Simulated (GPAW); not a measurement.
# Angle-resolved view of the (100) face of bcc Li (8-atom slab), part 2 of 3

Aim: the bands that angle-resolved photoemission would see on the (100) face of bcc Li (8-atom slab), and the vacuum level.

GPAW 26.7.0; DFT, PBEsol, PAW datasets of GPAW, plane waves, scalar-relativistic.

So far, work function, upper face (eV): step 2 (relaxation) 2.99.

## (3) Bands by layer

The main run: bands along the zone's path, each state's share in the top and middle regions, the DOS and the planar potential.

run.py

```python
import json
import numpy as np
from ase import Atoms
from ase.parallel import paropen
from gpaw import GPAW, PW, FermiDirac, Mixer, MixerDif, setup_paths

setup_paths.insert(0, '.')
atoms = Atoms(['Li', 'Li', 'Li', 'Li', 'Li', 'Li', 'Li', 'Li'],
              cell=[[3.5093, 0.0, 0.0], [0.0, 3.5093, 0.0], [0.0, 0.0, 25.28255]],
              scaled_positions=[[1.0, 1.0, 0.742827], [0.5, 0.5, 0.671965], [1.0, 1.0, 0.604701], [0.5, 0.5, 0.534701], [1.0, 1.0, 0.465299], [0.5, 0.5, 0.395299], [1.0, 1.0, 0.328035], [0.5, 0.5, 0.257173]],
              pbc=(True, True, True))
params = dict(mode=PW(500),
              xc='PBEsol',
              kpts={'size': (10, 10, 1), 'gamma': True},
              occupations=FermiDirac(0.05),
              nbands=-12,
              maxiter=200,
              txt='gs.txt',
              mixer=Mixer(0.05, 8, 80))
atoms.calc = calc = GPAW(**params)
atoms.get_potential_energy()
ef = calc.get_fermi_level()
nk, ns = len(calc.get_ibz_k_points()), calc.get_number_of_spins()
out = dict(free=atoms.get_potential_energy(force_consistent=True), ef=ef, nel=calc.get_number_of_electrons(), cell=atoms.cell[:], frac=atoms.get_scaled_positions(wrap=False),
           eig=[[calc.get_eigenvalues(k, s) for k in range(nk)] for s in range(ns)], forces=atoms.get_forces(apply_constraint=False))
out['v'] = calc.get_electrostatic_potential().mean(axis=(0, 1))
out['site_potential'] = calc.get_atomic_electrostatic_potentials()
dos = calc.dos(shift_fermi_level=False)
e = ef + np.arange(-30, 12, 0.05)
out['e'], out['dos'] = e - ef, dos.raw_dos(e, width=0.15)
kpts = [[0.5, 0.5, 0.0], [0.475, 0.475, 0.0], [0.45, 0.45, 0.0], [0.425, 0.425, 0.0], ..., [0.5, 0.464286, 0.0]]  # list cut here
bands = calc.fixed_density(kpts=kpts, symmetry='off', txt='bands.txt', convergence={'bands': -3})
out['band_e'] = [[bands.get_eigenvalues(k, s) for k in range(len(kpts))] for s in range(ns)]
bands.write('bands.gpw', mode='all')
with paropen('out.json', 'w') as f:
    json.dump(out, f, default=lambda a: a.tolist())
```

Started as:

```sh
$ gpaw-setup -f PBEsol Li > setup.log
$ OMP_NUM_THREADS=1 mpirun -n 4 gpaw python run.py > run.log
```

What it wrote:

```text
__  _  _
 | _ |_)|_||  |
 |__||  | ||/\| - 26.7.0

units:  Angstrom and eV
cores:  4
OpenMP: True

Versions:

Paths:

Git-hashes:

OMP_NUM_THREADS: 1

Environment variables:
  GPAW_CPUPY:          False
  GPAW_DEBUG:          False
  GPAW_MPI_BACKEND:    cgpaw
  GPAW_MPI_OPTIONS:    None
  GPAW_NO_C_EXTENSION: False
  GPAW_NO_GPU_MPI:     False
  GPAW_TRACE:          False
  GPAW_USE_GPUS:       False

Input parameters:
  mode=PW(ecut=500.0),
  kpts=MonkhorstPack(size=(10, 10, 1), gamma=True),
  maxiter=200,
  mixer=Pulay(name='pulay', nmaxold=8, beta=0.05, weight=80, sigma=0.015, g_ss=None),
  nbands=-12,
  occupations=Occupations(name='fermi-dirac', width=0.05, fixmagmom=False),
  xc=XC(name='PBEsol')

Diagonalizing LCAO Hamiltonian
Converting LCAO to pw mode
   .--------.
  /|        |
 * |        |
 | |        |
 | |        |
 | |        |
 | |        |
 | |        |
 | |        |
 | |        |
 Li|        |
 | |  Li    |
 | |        |
 | |        |
 Li|        |
 | |  Li    |
 | |        |
 | |        |
 | |        |
 Li|        |
 | |  Li    |
 | |        |
 | |        |
 Li|        |
 | |  Li    |
 | |        |
 | |        |
 | |        |
 | |        |
 | |        |
 | |        |
 | .--------.
 |/        /
 *--------*

Atoms  # Å, Bohr magnetons
|   | symbol |        x |        y |         z |    initial magnetic moments |
|---|--------|----------|----------|-----------|-----------------------------|
| 0 |     Li | 3.509300 | 3.509300 | 18.780561 | ( 0.0000,  0.0000,  0.0000) |
| 1 |     Li | 1.754650 | 1.754650 | 16.988989 | ( 0.0000,  0.0000,  0.0000) |
| 2 |     Li | 3.509300 | 3.509300 | 15.288383 | ( 0.0000,  0.0000,  0.0000) |
| 3 |     Li | 1.754650 | 1.754650 | 13.518605 | ( 0.0000,  0.0000,  0.0000) |
| 4 |     Li | 3.509300 | 3.509300 | 11.763945 | ( 0.0000,  0.0000,  0.0000) |
| 5 |     Li | 1.754650 | 1.754650 |  9.994167 | ( 0.0000,  0.0000,  0.0000) |
| 6 |     Li | 3.509300 | 3.509300 |  8.293561 | ( 0.0000,  0.0000,  0.0000) |
| 7 |     Li | 1.754650 | 1.754650 |  6.501989 | ( 0.0000,  0.0000,  0.0000) |

Unit cell  # Å
| periodic |        x |        y |         z |   lengths |    angles |
|----------|----------|----------|-----------|-----------|-----------|
|      yes | 3.509300 | 0.000000 |  0.000000 |  3.509300 | 90.000000 |
|      yes | 0.000000 | 3.509300 |  0.000000 |  3.509300 | 90.000000 |
|      yes | 0.000000 | 0.000000 | 25.282550 | 25.282550 | 90.000000 |

Number of symmetries: 8
Symmetry operations  # r_c * U_cc + t_c -> r_c
|   | kind |            matrix            |
|---|------|------------------------------|
| 0 |  E   |  1, 0, 0,  0, 1, 0,  0, 0, 1 |
| 1 |  σ   |  1, 0, 0,  0,-1, 0,  0, 0, 1 |
| 2 |  σ   |  0, 1, 0,  1, 0, 0,  0, 0, 1 |
| 3 |  C4  |  0, 1, 0, -1, 0, 0,  0, 0, 1 |
| 4 |  C4  |  0,-1, 0,  1, 0, 0,  0, 0, 1 |
| 5 |  σ   |  0,-1, 0, -1, 0, 0,  0, 0, 1 |
| 6 |  σ   | -1, 0, 0,  0, 1, 0,  0, 0, 1 |
| 7 |  C2  | -1, 0, 0,  0,-1, 0,  0, 0, 1 |

BZ-sampling:
  Number of BZ points: 100
  Number of IBZ points: 21

  Monkhorst-Pack size: [10, 10, 1]
  Monkhorst-Pack shift: [0.05, 0.05, 0.0]

K-points  # in reciprocal-cell coordinates
|     |                                coordinates |     weight |
|-----|--------------------------------------------|------------|
|   0 | (  0.00000000,   0.00000000,   0.00000000) | 0.01000000 |
|   1 | (  0.10000000,   0.00000000,   0.00000000) | 0.04000000 |
|   2 | (  0.10000000,   0.10000000,   0.00000000) | 0.04000000 |
|   3 | (  0.20000000,   0.00000000,   0.00000000) | 0.04000000 |
|   4 | (  0.20000000,   0.10000000,   0.00000000) | 0.08000000 |
|   5 | (  0.20000000,   0.20000000,   0.00000000) | 0.04000000 |
|   6 | (  0.30000000,   0.00000000,   0.00000000) | 0.04000000 |
|   7 | (  0.30000000,   0.10000000,   0.00000000) | 0.08000000 |
|   8 | (  0.30000000,   0.20000000,   0.00000000) | 0.08000000 |
|   9 | (  0.30000000,   0.30000000,   0.00000000) | 0.04000000 |
| ... |                                            |            |
|  20 | (  0.50000000,   0.50000000,   0.00000000) | 0.01000000 |

Plane wave coefficients: 7938
Cutoff: 500.0 eV

Spin-components: 1 (collinear spins)
Bands:           16
Projectors:      40
Spin-degeneracy: 2
Datatype:        complex128

  Storage: CPU
  Wave functions: 42_346_752 bytes (10_586_688 per core)
  Projectors: 58_226_784 bytes (14_556_696 per core)

Parallelization:
  kpt:    4
  domain: 1
  band:   1

Density:
  Valence electrons: 8.0
  Components: 1
  Grid points: [ 20  20 135]
  Charge: 0.0  # |e|

Potential:
  Grid points: [ 20  20 135]

species:
  Li:
    name:    Lithium
    Z:       3.0
    valence: 1
    core:    2
    charge:  0.0  # [|e|]
    compensation charges:
      type: gauss
      rc: 0.33  # [Å]
      lmax: 2
    cutoffs:
      filter: 1.91  # [Å]
      core: 2.55  # [Å]
    projectors
    | kind |    occ | energy [eV] | rcut [Å] |
    |------|--------|-------------|----------|
    |   2s |  1.000 |      -2.822 |    1.058 |
    |   2p |  0.000 |      -1.056 |    1.058 |
    |    s |        |      24.389 |    1.058 |
    |    p |        |      26.155 |    1.058 |
    |    d |        |       0.000 |    1.058 |

    Using partial waves for Li as LCAO basis

Reference energy: -1608.286985  # eV

eigensolver:
  PPCG
  Converge bands: occupied
  niter=2

density mixing:
  Pulay-Mixer
  Linear mixing parameters: 0.05
  Old densities: 8
  Fourier metric: weight=80, sigma=0.015

occupation numbers:
  Fermi-Dirac:
    width: 0.0500  # eV

poisson solver:
  ecut: 4000.0  # eV

xc functional:
  name: PBEsol with 2 nearest neighbor stencil

Initialization done in: 1.350 s

convergence criteria:
- Maximum [total energy] change in last 3 cyles: 0.0005 eV / valence electron
- Maximum integral of absolute [dens]ity change: 0.0001 electrons / valence electron
- Maximum integral of absolute [eigenst]ate change: 4e-08 eV^2 / valence electron
maximum number of iterations: 200

SCF iterations
|iter     |     time |      energy | eigst |  dens |
|---------|----------|-------------|-------|-------|
|iter:   1|       0s |  -15.560270 | -0.16 |       |
|iter:   2|       2s |  -15.151900 | -1.41 | -0.66 |
|iter:   3|       3s |  -15.075219 | -2.49 | -0.85 |
|iter:   4|       4s |  -14.950725 | -2.98 | -0.92 |
|iter:   5|       6s |  -14.938537 | -3.18 | -1.17 |
|iter:   6|       7s |  -14.940697 | -3.32 | -1.40 |
|iter:   7|       8s |  -14.965597 | -3.02 | -1.58 |
|iter:   8|      10s |  -14.946265 | -4.10 | -1.36 |
|iter:   9|      11s |  -14.945877 | -5.13 | -1.94 |
|iter:  10|      12s |  -14.944618c| -5.37 | -2.02 |
|iter:  11|      13s |  -14.944611c| -6.58 | -3.00 |
|iter:  12|      15s |  -14.944614c| -7.51c| -3.36 |
|iter:  13|      16s |  -14.944610c| -7.20 | -3.41 |
|iter:  14|      17s |  -14.944610c| -7.85c| -4.14c|

Converged in 14 steps
SCF loop duration: 17.388 s (1.242 s/step)
Energy contributions relative to reference atoms: (reference = -1608.286985)

Energy contributions:
  Kinetic:          11.899125
  Coulomb:         -10.874035
  Zero:              0.000551
  External:          0.000000
  Xc:              -15.951747
  Entropy:          -0.037007
  Spinorbit:         0.000000
  ----------------------------
  Free energy:     -14.963114
  Extrapolated:    -14.944610

dipole moment: (-8.075339, -8.075339, 0.000150)  # |e|*Ang

Fermi level: -1.095
Eigenvalues  # (at kpt = [0.000, 0.000, 0.000])
| band index |      eig [eV] | occ [0-2] |
|------------|---------------|-----------|
|          0 |        -4.505 |     2.000 |
|          1 |        -4.176 |     2.000 |
|          2 |        -3.603 |     2.000 |
|          3 |        -2.840 |     2.000 |
|          4 |        -1.926 |     2.000 |
|          5 |        -1.006 |     0.287 |
|          6 |        -0.073 |     0.000 |
|          7 |         1.072 |     0.000 |
|          8 |         1.611 |     0.000 |
|          9 |         2.824 |     0.000 |
|         10 |         2.841 |     0.000 |
|         11 |         4.306 |     0.000 |
|         12 |         4.306 |     0.000 |
|        ... |               |           |
|         15 |         4.702 |     0.000 |

No gap
No difference between direct/indirect transitions

Forces  # eV/Ang
|       x |       y |        z |
|---------|---------|----------|
| 0.00000 | 0.00000 | -0.02345 |  # Li   0
| 0.00000 | 0.00000 | -0.00391 |  # Li   1
| 0.00000 | 0.00000 | -0.02881 |  # Li   2
| 0.00000 | 0.00000 |  0.02660 |  # Li   3
| 0.00000 | 0.00000 | -0.02660 |  # Li   4
| 0.00000 | 0.00000 |  0.02881 |  # Li   5
| 0.00000 | 0.00000 |  0.00391 |  # Li   6
| 0.00000 | 0.00000 |  0.02345 |  # Li   7

Force computation time: 0.339  # s
```

Run time: 39 s. Hardware: 4 MPI ranks of Arm Neoverse V1, shared host; 2.6 min of CPU time.

This step gave:

```yaml
free_energy: -14.96 eV
fermi_energy: -1.095 eV
work_function_upper_face: 2.971 eV
work_function_lower_face: 2.971 eV
dos_at_the_fermi_level: 4.436 states/eV/cell
```

A(k,E), total over k along the path and E. Zero: Fermi level.

Values in eV⁻¹, 12 rows by 16 columns, each cell a mean:
```
3.59 3.12 2.44 2.50 1.95 1.57 1.58 1.63 2.13 1.81 1.65 1.71 1.86 1.88 1.38 3.12
2.27 2.40 2.69 2.13 1.09 0.73 0.68 0.68 1.17 1.31 0.67 0.59 0.43 0.57 2.10 2.30
3.23 2.96 1.93 1.17 1.08 1.02 1.05 1.04 1.11 2.17 1.64 0.88 1.66 2.84 2.99 3.14
1.34 1.94 1.34 1.13 1.08 1.05 1.08 1.07 1.08 1.29 3.27 3.68 3.57 3.87 3.03 1.39
0.14 0.78 1.79 1.33 1.12 1.07 1.09 1.08 1.11 1.30 2.07 3.61 3.00 1.31 0.28 0.14
0.06 0.10 0.83 1.86 1.41 1.37 1.25 1.32 1.37 1.78 1.38 0.34 0.23 0.14 0.08 0.06
0.03 0.04 0.09 0.61 1.73 1.91 1.86 1.89 1.88 1.06 0.17 0.09 0.08 0.06 0.04 0.03
0.02 0.03 0.04 0.07 0.19 0.63 0.99 0.82 0.30 0.10 0.05 0.04 0.04 0.03 0.03 0.02
0.02 0.02 0.02 0.03 0.05 0.07 0.09 0.08 0.06 0.04 0.03 0.03 0.02 0.02 0.02 0.02
0.01 0.01 0.02 0.02 0.03 0.03 0.04 0.03 0.03 0.02 0.02 0.02 0.02 0.02 0.01 0.01
0.01 0.01 0.01 0.01 0.02 0.02 0.02 0.02 0.02 0.02 0.01 0.01 0.01 0.01 0.01 0.01
0.01 0.01 0.01 0.01 0.01 0.01 0.01 0.01 0.01 0.01 0.01 0.01 0.01 0.01 0.01 0.01
```
Columns: k along the path (Å⁻¹) from 0 to 3.06; rows upwards: E (eV) from -7.7 to 2.97.

A(k,E), top over k along the path and E. Zero: Fermi level.

Values in eV⁻¹, 12 rows by 16 columns, each cell a mean:
```
0.84 0.82 0.70 0.68 0.47 0.37 0.34 0.37 0.59 0.74 0.70 0.72 0.77 0.73 0.45 0.75
0.66 0.68 0.78 0.55 0.34 0.22 0.20 0.21 0.31 0.35 0.27 0.23 0.16 0.17 0.57 0.67
0.81 0.73 0.46 0.36 0.37 0.34 0.34 0.34 0.37 0.57 0.47 0.26 0.48 0.81 0.86 0.80
0.23 0.47 0.38 0.31 0.33 0.35 0.37 0.36 0.33 0.36 0.81 1.04 1.00 0.98 0.62 0.23
0.03 0.15 0.47 0.38 0.31 0.31 0.32 0.32 0.31 0.36 0.54 0.79 0.61 0.23 0.06 0.03
0.01 0.02 0.16 0.47 0.42 0.39 0.35 0.37 0.41 0.49 0.28 0.07 0.05 0.03 0.02 0.01
0.01 0.01 0.02 0.11 0.37 0.49 0.53 0.51 0.43 0.20 0.03 0.02 0.02 0.01 0.01 0.01
0.01 0.01 0.01 0.02 0.04 0.11 0.17 0.14 0.06 0.02 0.01 0.01 0.01 0.01 0.01 0.01
0.00 0.00 0.01 0.01 0.01 0.02 0.02 0.02 0.01 0.01 0.01 0.01 0.01 0.01 0.00 0.00
0.00 0.00 0.00 0.01 0.01 0.01 0.01 0.01 0.01 0.01 0.00 0.00 0.00 0.00 0.00 0.00
0.00 0.00 0.00 0.00 0.00 0.00 0.01 0.01 0.00 0.00 0.00 0.00 0.00 0.00 0.00 0.00
0.00 0.00 0.00 0.00 0.00 0.00 0.00 0.00 0.00 0.00 0.00 0.00 0.00 0.00 0.00 0.00
```
Columns: k along the path (Å⁻¹) from 0 to 3.06; rows upwards: E (eV) from -7.7 to 2.97.

A(k,E), middle over k along the path and E. Zero: Fermi level.

Ten even steps from '_' (0.00 eV⁻¹) to '@' (1.92 eV⁻¹), each cell a mean:
```
@@%%##**==----====..________..::..______________....::::--%%
++==----==--====..............::--......______..______..++++
--======--====::..______________--..________________..++----
====----++==::..................::++..____________::++==++==
====++**==::......____......____..--**..____....==++++==--==
%%##++--::..........................==**====++++****++**%%%%
..--==::::::......____......____....::**########****@@**::..
____::--::::::......................::--##**##%%@@##--______
______----::::::::..__......__..::::::--++@@%%++::..________
________----::::..::::::::::::::..::::==--....______________
__________::==::::::::......::::::::==::____________________
____________::==--::::::::::::::--==::______________________
________________--====------====--..________________________
____________________..------::..____________________________
____________________________________________________________
____________________________________________________________
____________________________________________________________
____________________________________________________________
____________________________________________________________
____________________________________________________________
____________________________________________________________
____________________________________________________________
```
Columns: k along the path (Å⁻¹) from 0 to 3.06; rows upwards: E (eV) from -7.7 to 2.97.

Peaks of A(k,E) at the labelled points: for each region the eleven nearest the zero at most, each over 6 % of that point's highest, and the highest may be left out; weight and spread sum the levels within three half widths or 0.3 eV, so near peaks share levels. Peaks of the spectral function, the first 40 of 53 rows:

```
point  weight on  E (eV)  A (1/eV)  weight near the peak  rms spread of levels (eV)
    M      total    0.36      4.88                     4                      0.204
    M      total    0.76     4.995                     4                      0.204
    M      total     1.5     4.654                     2                          0
    M      total     2.5     5.099                     2                          0
    M      total    3.06     9.597                     5                      0.064
    M        top    0.38     0.742                  0.87                      0.186
    M        top    0.76     1.432                  0.87                      0.186
    M        top     1.5     1.442                 0.634                          0
    M        top     2.5     1.292                 0.521                          0
    M        top    3.04     1.919                 0.941                      0.054
    M     middle    0.36     2.589                 1.522                      0.174
    M     middle    0.74      1.17                 1.522                      0.174
    M     middle    1.52      1.63                 0.701                          0
    M     middle     2.5     1.918                 0.742                          0
    Γ      total    -3.4     2.592                     2                      0.164
    Γ      total   -3.08      2.67                     2                      0.164
    Γ      total    -2.5      2.42                     1                          0
    Γ      total   -1.74     2.326                     1                          0
    Γ      total   -0.84     2.286                     1                          0
    Γ      total    0.08     2.277                     1                          0
    Γ      total    1.02     2.268                     1                          0
    Γ      total    2.16     2.358                     1                          0
    Γ      total     2.7     2.372                     1                          0
    Γ        top   -3.38     0.411                 0.426                      0.149
    Γ        top   -3.08     0.743                 0.426                      0.149
    Γ        top    -2.5     0.758                 0.321                          0
    Γ        top   -1.74     0.627                 0.267                          0
    Γ        top   -0.84      0.69                 0.302                          0
    Γ        top    0.08     0.803                 0.357                          0
    Γ        top    1.02     0.737                 0.327                          0
    Γ        top    2.16     0.699                 0.307                          0
    Γ        top     2.7     0.378                 0.144                          0
    Γ     middle    -3.4     1.355                 0.782                      0.141
    Γ     middle    -2.5     0.806                 0.336                          0
    Γ     middle   -1.74     0.848                 0.372                          0
    Γ     middle   -0.84     0.515                 0.219                          0
    Γ     middle    0.08     0.561                 0.247                          0
    Γ     middle    1.02      0.53                 0.235                          0
    Γ     middle    2.16     0.441                 0.192                          0
    Γ     middle     2.7     0.228                 0.083                          0
```

(Continued in part 3 of 3.)

[Logs are printed without paths, hosts, clocks, repeated set-up lines and the standing remarks that a program may print on its own settings, such as how far it seeks lower states.]

[Hosts, paths, dates, database ids (printed as entryN), source tags and the programs' standing remarks are cut or masked in the printed files.]

[Maps of the electrostatic potential energy from the unnamed code leave out the sawtooth potential of an applied field or a dipole correction, so their vacuum need not be flat; work functions include it.]
